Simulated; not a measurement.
## Optical spectrum of ZnCu, level by level

Aim: to see which settings the spectrum of ZnCu depends on, and what each costs.

Main program and level: unnamed code; DFT, PBE, plane-wave PAW, default files, scalar-relativistic, independent-particle optical response without local fields.

Report form: the programs' logs are mostly left out.

## Step 1: Starting point

It takes space group Pm-3m (No. 221, cubic). The conventional cell has a = 2.945 Å, b = 2.945 Å, c = 2.945 Å, α = 90.00°, β = 90.00°, γ = 90.00°. Nearest to Zn lie 8 Cu at 2.55 Å. Nearest to Cu lie 8 Zn at 2.55 Å. Farther neighbours are not listed.

## Step 2: Spectrum

With the density converged, the vertical transitions are summed over the zone.

The input, input.yaml:

```yaml
crystal:
  lattice:
    - [2.945, 0.0, 0.0]
    - [0.0, 2.945, 0.0]
    - [0.0, 0.0, 2.945]
  atoms:
    - { symbol: Zn, position: [0.5, 0.5, 0.5] }
    - { symbol: Cu, position: [0.0, 0.0, 0.0] }
kpoints:
  mp_grid: { grid: [10, 10, 10] }
scf:
  occupations: { method: fermi_dirac, width: 0.05 }
hamiltonian:
  xc: pbe
  pseudopotentials: { kind: paw }
output:
  optics:
    e_range: [0, 20]
    de: 0.05
    sigma: 0.15
    drude_damping: 0.05
    nscf_kmesh: { grid: [12, 12, 12] }
    bands: { spectra_wanted_up_to: 20 }
```

Run with:

```bash
$ dft run input.yaml --threads 4 --pin off --max-ram 8192MiB --backend cpu --events-out ev --progress --plain --runs-dir out
```

Run time: 19 s. Hardware: 4 threads of AMD EPYC 7R13 (Zen 3), shared host; peak memory 1.1 GiB; 71 s of CPU time.

Read-outs, printed or worked out from the files:

```
main peak of the optical conductivity above 1 eV, first axis : 3.086 eV
Drude plasma energy, first axis                              : 9.638 eV
bands summed                                                 : 33
spectra valid up to                                          : 33.68 eV
program's estimate of the k-sum error in Im epsilon          : 0.11 %
electrons in the f-sum                                       : 9.830
```

Table of Im ε, any direction by photon energy; read off at these points:

```csv
photon energy (eV),"Im ε, any direction"
1.0,4.65
2.0,0.820
2.8,14.3
3.0,14.2
4.0,8.65
5.0,4.55
6.0,4.03
7.0,3.15
8.0,2.65
9.0,2.04
10.0,1.73
11.0,1.43
12.0,1.22
13.0,1.06
14.0,0.960
15.0,0.900
16.0,0.905
17.0,0.888
18.0,0.864
19.0,0.798
20.0,0.711
```

The Im ε, any direction has a distinct peak at 2.85 eV. 

## Step 3: Functional LDA

The cell stays as it is, so only the potential changes with the functional.

This step: DFT, LDA, plane-wave PAW, default files, scalar-relativistic, independent-particle optical response without local fields.

Edit input.yaml of step 2 so:

```diff
@@ -13,3 +13,3 @@
 hamiltonian:
-  xc: pbe
+  xc: lda
   pseudopotentials: { kind: paw }
```

It took 19 s on 4 threads; peak memory 1 GiB; 71 s of CPU time.

This step gave:

```
main peak of the optical conductivity above 1 eV, first axis : 3.060 eV
Drude plasma energy, first axis                              : 9.688 eV
spectra valid up to                                          : 33.66 eV
electrons in the f-sum                                       : 9.846
```

The runs together. Table of Im ε by photon energy; read off at these points:

```csv
photon energy (eV),base run,functional LDA
0.50,36.9,37.2
1.00,4.65,4.70
1.50,1.39,1.40
2.00,0.820,1.19
2.50,11.8,12.9
2.80,14.3,14.4
2.85,14.4,14.4
3.00,14.2,14.0
3.50,11.4,11.1
4.00,8.65,8.33
4.50,5.55,5.41
5.00,4.55,4.53
5.50,4.25,4.23
6.00,4.03,3.97
6.50,3.72,3.66
7.00,3.15,3.11
7.50,2.78,2.80
8.00,2.65,2.64
8.50,2.35,2.30
9.00,2.04,2.01
9.50,1.80,1.78
10.00,1.73,1.70
10.50,1.61,1.59
11.00,1.43,1.42
11.50,1.31,1.30
12.00,1.22,1.21
12.50,1.12,1.11
13.00,1.06,1.05
13.50,1.02,1.02
14.00,0.960,0.952
14.50,0.913,0.898
15.00,0.900,0.884
15.50,0.906,0.893
16.00,0.905,0.894
16.50,0.900,0.889
17.00,0.888,0.885
17.50,0.896,0.903
18.00,0.864,0.872
18.50,0.865,0.855
19.00,0.798,0.797
19.50,0.721,0.709
20.00,0.711,0.708
```

The conductivity's main peak above 1 eV goes from 3.09 to 3.06 eV and the Drude plasma energy along the first axis goes from 9.64 to 9.69 eV, at about the same cost.

## Step 4: Functional r2SCAN

r2SCAN is a meta-GGA; through the kinetic-energy density it tends to open gaps somewhat over a GGA.

This step: DFT, r2SCAN, plane-wave PAW, default files, scalar-relativistic, independent-particle optical response without local fields.

Edit input.yaml of step 3 so:

```diff
@@ -13,3 +13,3 @@
 hamiltonian:
-  xc: lda
+  xc: r2scan
   pseudopotentials: { kind: paw }
```

It took 21 s on 4 threads; peak memory 1.1 GiB.

This step gave:

```
main peak of the optical conductivity above 1 eV, first axis : 3.280 eV
Drude plasma energy, first axis                              : 9.791 eV
spectra valid up to                                          : 35.20 eV
program's estimate of the k-sum error in Im epsilon          : 0.16 %
electrons in the f-sum                                       : 10.18
```

The runs together. Im ε against photon energy; read off at these points:

```
photon energy (eV)  base run  functional r2SCAN
              0.50      36.9               38.1
              1.00      4.65               4.80
              1.50      1.39               1.43
              2.00     0.820              0.617
              2.50      11.8               5.55
              2.85      14.4               13.0
              3.00      14.2               13.7
              3.50      11.4               12.2
              4.00      8.65               10.2
              4.50      5.55               6.41
              5.00      4.55               4.77
              5.50      4.25               4.06
              6.00      4.03               3.96
              6.50      3.72               3.72
              7.00      3.15               3.40
              7.50      2.78               2.84
              8.00      2.65               2.52
              8.50      2.35               2.40
              9.00      2.04               2.23
              9.50      1.80               1.93
             10.00      1.73               1.71
             10.50      1.61               1.65
             11.00      1.43               1.54
             11.50      1.31               1.37
             12.00      1.22               1.24
             12.50      1.12               1.18
             13.00      1.06               1.09
             13.50      1.02               1.02
             14.00     0.960              0.984
             14.50     0.913              0.928
             15.00     0.900              0.892
             15.50     0.906              0.870
             16.00     0.905              0.876
             16.50     0.900              0.863
             17.00     0.888              0.852
             17.50     0.896              0.846
             18.00     0.864              0.832
             18.50     0.865              0.828
             19.00     0.798              0.806
             19.50     0.721              0.818
             20.00     0.711              0.739
```

The conductivity's main peak above 1 eV goes from 3.09 to 3.28 eV and the Drude plasma energy along the first axis goes from 9.64 to 9.79 eV, at about the same cost.

## Step 5: Cost and result

Times are for 4 threads of AMD EPYC 7R13 (Zen 3), shared host. Results by setting:

```
no.                run  main peak of the optical conductivity above 1 eV, first axis (eV)  Drude plasma energy, first axis (eV)  time  memory (GiB)
  1           spectrum                                                              3.086                                 9.638  19 s           1.1
  2     functional LDA                                                              3.060                                 9.688  19 s           1.0
  3  functional r2SCAN                                                              3.280                                 9.791  21 s           1.1
```

## Step 6: Results

```yaml
main_peak_of_the_optical_conductivity_above_1_ev_first_axis: 3.09 eV
drude_plasma_energy_first_axis: 9.64 eV
```

In words: The Drude plasma energy along the first axis moves most in “functional r2SCAN” (+2 %). It changes by under 1 % in “functional LDA”. Along x the bare Drude plasma energy is 9.6 eV; Re ε first rises through zero at 2.26 eV, far lower, because interband transitions screen the carriers. Im ε is 5.0 there, so the loss peak at that energy is weak. In the base run ε includes the program's bounded estimate of what the bands above those summed add. The carriers' damping of 0.05 eV is typed, not computed; at 0.8 eV the carriers give 100 % of Im ε along the first axis; the rest comes from the sum over bands, which at low energy also holds close bands and the noise of the mesh. The Fermi-Dirac width of 0.05 eV acts as an electron temperature of 580 K in the carriers' term.

[Logs are printed without paths, hosts, clocks, repeated set-up lines and the standing remarks that a program may print on its own settings, such as how far it seeks lower states.]

[Hosts, paths, dates, database ids (printed as entryN), source tags and the programs' standing remarks are cut or masked in the printed files.]
